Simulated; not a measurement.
# Charge state 0 of Hf_Si in SiC (F-43m), part 2 of 2

Aim: the structure, spin and electronic states of Hf_Si in SiC (F-43m) with charge 0. The model is a cell of 54 host atoms with 1 Si taken out and 1 Hf put in.

Plane-wave PAW DFT, r2SCAN; relaxation and single points of a defect supercell.

So far: The structure; Relaxation, r2SCAN.

### 3. Single point on the relaxed structure

Level of this step: plane-wave PAW DFT, r2SCAN; single point of a neutral defect supercell on the structure relaxed with r2SCAN; PAW set soft_1.

This run also reports how far each state near the gap is spread.

q0.point/input.yaml reads:

```yaml
crystal:
  checkpoint: "../q0.relax.run"
  host: checkpoint
basis:
  ecutwfc: 500
  xc_grid: 2
hamiltonian:
  xc: r2scan
  pseudopotentials: { kind: paw, paw: { folder: soft_1 } }
kpoints:
  mp_grid: { grid: [2, 2, 2], shift: [0.5, 0.5, 0.5] }
scf:
  occupations: { method: fixed }
  max_iter: 80
output:
  forces: true
  eigenvalues: true
  charged_corrections:
    epsilon: 7.06
    static_epsilon: 10.43
    defect_position: [0.333333, 0.666667, 0.666667]
  eigenstates: { localisation: true }
  populations: true
  band_densities: [{ bands: [v1, v1] }, { bands: [c1, c1] }]
  write_density: true
  write_potential: true
  volumetric_format: npy
checkpoint:
  read: "../q0.relax.run"
  write: "../q0.point.run"
  compress: false
  write_wavefunctions: false
  write_every: 100000
```

Command:

```bash
> dft run input.yaml --threads 4 --pin off --max-ram 7536MiB --backend cpu --events-out ev --progress --plain --runs-dir out
```

Numbers of over 12 decimals in the logs are rounded to 6 here.

The log of the run:

```text
[...]
crystal.checkpoint: the structure is that of <dir>, a `relax` run, at its step 5: its result, under r2scan at a charge of 0 e; 54 atoms read, 0 with a starting moment; crystal.structure_sha256 for this input is
[...]
Crystal: 54 atoms, lattice volume = 558.142 Å³
Basis set: ecut = 500 eV, 14163 PW (Γ), exchange–correlation on 144×144×144 points (8 copies of the dense FFT grid, shifted against one another)
Bands: 173, of which v1, the nominal top of the filled ones, is band 119 counted from 1 (118 counted from 0)
Symmetry: 1 space group operations
[...]
k-points: 4 of 8 (time reversal used)
[...]
SCF iter   1: F=—  HF=-39158.680884 eV  |F-HF|=—  |Δ(HF+E_count)|=         —  Δρ=1.46e-6  dr2=1.17e-8  dr2_τ=2.31e-10  ethr=1.56e-11  ⟨swp⟩=3.0  Hψ=1630  notcnv=0
[...]
SCF iter   2: F=-39158.680884 eV  HF=-39158.680884 eV  |F-HF|=2.28e-9  |Δ(HF+E_count)|=   3.95e-9  Δρ=9.64e-7  dr2=5.17e-9  dr2_τ=9.43e-11  ethr=4.92e-12  ⟨swp⟩=7.8  Hψ=3382  notcnv=0
SCF 1 converged in 2 iterations: F = -39158.680884 eV  dr2 = 5.17e-9
[...]
SCF converged after 2 iterations
Free energy (F): -39158.680884 eV
[...]
Internal energy: -39158.680884 eV  (E = F + TS)
E sigma→0 (E₀):  -39158.680884 eV
Fermi energy:    9.700196 eV
[...]
--- Forces (eV/Å), atoms counted from 1 ---
  atom   1  Si    -0.00192520     0.00050686     0.00154143
  atom   2  C     -0.00058038    -0.00047652    -0.00194032
  [... 15 atoms left out ...]
  atom  18  C     -0.00240353    -0.00055220     0.00028912
  [... 2 atoms left out ...]
  atom  21  Si    -0.00024577    -0.00364606     0.00020207
  [... 1 atom left out ...]
  atom  23  Si    -0.00100744     0.00124295    -0.00422458
  [... 6 atoms left out ...]
  atom  30  C     -0.00274712     0.00129350    -0.00082812
  [... 2 atoms left out ...]
  atom  33  Si    -0.00077167    -0.00256703     0.00044436
  atom  34  C      0.00025861     0.00106568    -0.00035985
  atom  35  Hf     0.00634410     0.00849026     0.00388643
  atom  36  C      0.00762317     0.00403832     0.00251305
  [... 14 atoms left out ...]
  atom  51  Si    -0.00235151     0.00130303    -0.00109216
  [... 1 atom left out ...]
  atom  53  Si    -0.00001158    -0.00047323    -0.00190811
  [... 1 atom left out ...]
  max |Σ_I F_I| component: 3.37e-3 eV/Å
--- Band table (eV) ---
[...]
[... further k-points left out ...]
--- Löwdin populations: 54 sites ---
  site symbol       q [e]
     0     Si      2.9510
     1      C      4.9702
  [... 15 atoms left out ...]
    17      C      4.9823
  [... 2 atoms left out ...]
    20     Si      2.9444
  [... 1 atom left out ...]
    22     Si      2.9435
  [... 6 atoms left out ...]
    29      C      4.9822
  [... 2 atoms left out ...]
    32     Si      2.9433
    33      C      4.9823
    34     Hf     24.9537
    35      C      4.9828
  [... 14 atoms left out ...]
    50     Si      2.9444
  [... 1 atom left out ...]
    52     Si      2.9434
  [... 1 atom left out ...]
  spilling = 0.009164 (of n_electrons = 238.000000)
--- Band densities, each state counted as filled ---
  window                                       electrons  max residual (eV)  cut levels
  bands: [v1, v1]                               2.000000             1.0e-9           1
  bands: [c1, c1]                               2.000000             1.2e-4           0
```

Wall time 29 s (4 threads of Arm Neoverse V1, shared host); peak memory 2.5 GiB; 1.8 min of CPU time.

States next to the filling edge at the first k-point, on the run's own zero (eigenstates.tsv). The participation number counts the atoms that a state is spread over, of 54; bands count from 0.

```tsv
spin	band	energy (eV)	occupation	participation	largest share on	share
both	113	9.060	2.00	32.7	C12	0.08
both	114	9.319	2.00	11.5	C36	0.25
both	115	9.400	2.00	18.7	C30	0.16
both	116	9.402	2.00	18.6	C34	0.15
both	117	9.692	2.00	39.2	C24	0.04
both	118	9.692	2.00	39.2	C32	0.04
both	119	12.635	0.00	47.3	Hf35	0.05
both	120	12.703	0.00	48.6	Hf35	0.04
both	121	12.703	0.00	48.6	Hf35	0.04
both	122	13.230	0.00	30.3	Hf35	0.13
both	123	13.230	0.00	30.3	Hf35	0.13
```

Under r2SCAN at the first k-point of a 2×2×2 shifted mesh, the highest filled state is spread over 39 of 54 atoms, and the lowest empty one, 2.94 eV above it, is spread over 47 of 54 atoms.

Valence electrons by atom (Löwdin), nearest atoms first, with the excess over far atoms of the same element, which can also hold differences between inequivalent host sites (the log counts sites from 0):

```tsv
atom	distance from the centre (Å)	electrons	excess
Hf35	0.01	24.954	-
C34	2.06	4.982	0.012
C36	2.07	4.983	0.012
C30	2.07	4.982	0.012
C18	2.08	4.982	0.012
Si51	3.10	2.944	-0.003
Si21	3.10	2.944	-0.003
Si53	3.10	2.943	-0.004
```

Smooth density of the highest filled band in the ac plane at fractional y = 0.667, through the centre, with atoms of Si and Hf within 0.45 Å of it.

Ten steps, logarithmic in the rise over the least value, from '_' (0.000 Å⁻³) to '@' (0.056 Å⁻³), each cell a mean:
```
::::..__..............::------::........::::----::..
++==::..____....::::::::....____..--==--::..____::==
**++==--::..::::::------::..____::==++++==::__..--++
********++======----====--::....::==******==::..==++
**++##%%%%****##**==--====--::..::==++**##**++::--++
++==**@@@@%%##@@@@**----====--::::--====**##**++::==
--::==##@@@@%%%%@@##==----------..::::::==******==::
....::++##%%##==%%%%%%##++----::..........==++**++::
::....::==++**==++##@@@@**==::........____..--====::
--==--....::--==****%%%%**==::....::--::..__..::::::
==++++--..__..==##%%%%##**--::__..--====--..____..::
--++**++==..__--**%%@@@@##==::__..::==++++--::____..
::==****++==....==**%%@@%%**--..__..--++**++--..____
__::==****++--....--++####**==::......--++++==--..__
____..==++++==--....::==****++==::......--======::__
______::--====::..::==++******++--........------::__
________..::::::::::::==++++++==::::--::..........__
::::::______..--==++==::------::..==**++==::______..
--====::..____::++****++--..____::++####**--..____..
--==++==--..__..--++##**++--..__::++######++--::....
::==++**++--..__..--**##**++--..::==**####**++==::..
..::==++++==--..__..--**##**++--..::--==**####**==..
....::========::__..--==****++==::..__::++######**::
......::------::....--====++++==::..__..--++****++::
```
Columns run along a (9.2 Å), rows up along c (9.2 Å). Atoms in or near the plane, at fractional coordinates: Si at (0.00, 0.00), Si at (0.00, 0.33), Si at (0.00, 0.67), Si at (0.33, 0.00), Si at (0.33, 0.33), Hf at (0.33, 0.67), Si at (0.67, 0.00), Si at (0.67, 0.33), Si at (0.67, 0.67).

Smooth density of the lowest empty band in the ac plane at fractional y = 0.667, through the centre, with atoms of Si and Hf within 0.45 Å of it.

Values in units of 1e-2 Å⁻³, 13 rows by 16 columns, each cell a mean:
```
0.2 0.7 0.9 1.0 1.1 0.5 0.2 0.4 0.5 0.6 0.4 0.2 0.4 0.4 0.4 0.4
0.3 0.3 0.8 1.1 1.1 0.7 0.2 0.4 0.5 0.5 0.5 0.3 0.3 0.4 0.5 0.5
0.4 0.2 0.3 0.6 0.7 0.5 0.3 0.3 0.4 0.5 0.3 0.3 0.4 0.4 0.4 0.6
0.2 0.2 0.4 0.5 1.1 1.5 0.9 0.3 0.3 0.2 0.2 0.2 0.3 0.3 0.2 0.3
0.2 0.8 1.2 1.1 0.8 1.5 0.9 0.6 0.9 1.0 0.5 0.2 0.4 0.4 0.4 0.4
0.3 0.4 1.1 1.5 1.4 0.9 0.7 0.6 1.0 1.1 0.8 0.2 0.5 0.6 0.6 0.6
0.3 0.2 0.4 1.0 1.4 0.9 0.3 0.3 0.7 1.0 0.7 0.2 0.3 0.4 0.5 0.4
0.2 0.2 0.2 0.2 0.7 0.6 0.2 0.2 0.2 0.5 0.5 0.2 0.2 0.3 0.2 0.2
0.1 0.2 0.3 0.4 0.4 0.1 0.3 0.5 0.5 0.4 0.2 0.2 0.4 0.4 0.4 0.3
0.2 0.3 0.4 0.5 0.6 0.3 0.2 0.5 0.5 0.5 0.3 0.2 0.4 0.6 0.6 0.6
0.4 0.2 0.4 0.6 0.5 0.3 0.2 0.3 0.4 0.4 0.3 0.2 0.2 0.4 0.5 0.6
0.3 0.2 0.2 0.4 0.5 0.3 0.3 0.4 0.3 0.4 0.4 0.3 0.3 0.3 0.3 0.5
0.1 0.2 0.3 0.3 0.3 0.1 0.2 0.3 0.3 0.3 0.2 0.2 0.3 0.2 0.2 0.2
```
Columns run along a (9.2 Å), rows up along c (9.2 Å). Atoms in or near the plane, at fractional coordinates: Si at (0.00, 0.00), Si at (0.00, 0.33), Si at (0.00, 0.67), Si at (0.33, 0.00), Si at (0.33, 0.33), Hf at (0.33, 0.67), Si at (0.67, 0.00), Si at (0.67, 0.33), Si at (0.67, 0.67).

Valence density in the ac plane at fractional y = 0.667, through the centre, with atoms of Si and Hf within 0.45 Å of it. It is the smooth field of the valence electrons, not physical close to the nuclei.

Ten steps, logarithmic in the rise over the least value, from '_' (0 e/Å³) to '@' (41 e/Å³), each cell a mean:
```
____________________________________________________
......____________......__________......__________..
........__________........________........__________
..::::..__________....::....______....::....________
..::::::..............::::....____....::::....______
..::::::....::====::..::::::....__....::::::....____
............==##%%**--..........____....::::::....__
____........--##@@@@**::........______............__
____________..++%%@@##--..__________________________
......________::==**++--..________......____________
........________..::::..__________........__________
....::....________........________....::....________
..::::::....______....::....______....::::....______
....::::::....__......::::......__....::::::....____
......::::....____....::::::....____....::::......__
____..........______............______............__
______________________..____________________________
......____________....____________......____________
........________........__________........__________
....::....________..::::..________....::....________
..::::::....____....::::::..______....::::....______
....::::::....__....::::::::....__....::::::::..____
......::::....____....::::::....____....::::::....__
____..........______............______............__
```
Columns run along a (9.2 Å), rows up along c (9.2 Å). Atoms in or near the plane, at fractional coordinates: Si at (0.00, 0.00), Si at (0.00, 0.33), Si at (0.00, 0.67), Si at (0.33, 0.00), Si at (0.33, 0.33), Hf at (0.33, 0.67), Si at (0.67, 0.00), Si at (0.67, 0.33), Si at (0.67, 0.67).

From the caveats of place-levels on the r2SCAN run of this state at a 2×2×2 shifted mesh, each cut to its opening words:

- charge 0: its alignment with the host at atomic sites is doubtful: the mean over the far sites moves by +0.1317 eV from their farther parts to their nearer, more than [...]

### 4. Results

```yaml
charge: 0
total_moment: none, the run has no spin polarisation
energy_gained_in_the_first_finished_relaxation_of_this_state_as_set_up: 4.97 eV, from the randomly displaced start
largest_displacement_from_the_ideal_sites: 0.18 Å
neighbours_of_hf35: C 2.07, C 2.07, C 2.07, C 2.07, Si 3.11, Si 3.11, Si 3.11, Si 3.11, Si 3.11, Si 3.11, Si 3.11, Si 3.11, Si 3.11, Si 3.11 Å
move_of_hf35_off_its_site: 0.00 Å
highest_filled_state_at_the_first_k_point: spread over 39 of 54 atoms
lowest_empty_state_at_the_first_k_point: 2.94 eV above it, spread over 47 of 54 atoms
```

In words: At charge 0 the cell relaxes by 4.97 eV from its start (a figure that depends in part on that start) in its first finished relaxation; after the last one (r2SCAN) atoms stand up to 0.18 Å from the ideal sites; at the first k-point the highest filled state is spread over 39 of 54 atoms and the lowest empty one lies 2.94 eV above it. place-levels (r2SCAN) holds charge 0 at 0 μB, and puts (+1/0) at -0.05 eV (with band filling) and (0/−1) at 1.77 eV (with band filling) above the valence top, with a gap of 1.71 eV. The energy fell by 4.972 eV from the randomly displaced start; against the sites as typed, C34 ends farthest off, by 0.18 Å, once the mean shift is taken out. Keep in mind: r2SCAN makes the gap too small and tends to spread out bound carriers; spin–orbit coupling, which can matter with heavy atoms, is left out.

[Logs are printed without paths, hosts, clocks, repeated set-up lines and the standing remarks that a program may print on its own settings, such as how far it seeks lower states.]

[Hosts, paths, dates, database ids (printed as entryN), source tags and the programs' standing remarks are cut or masked in the printed files.]

[A defect's name tells the site on which it was built; relaxed atoms can leave that site.]

[For some hosts the program warned that the k-mesh of the response run may be too coarse for force constants and the static dielectric constant; such warnings are not shown here.]
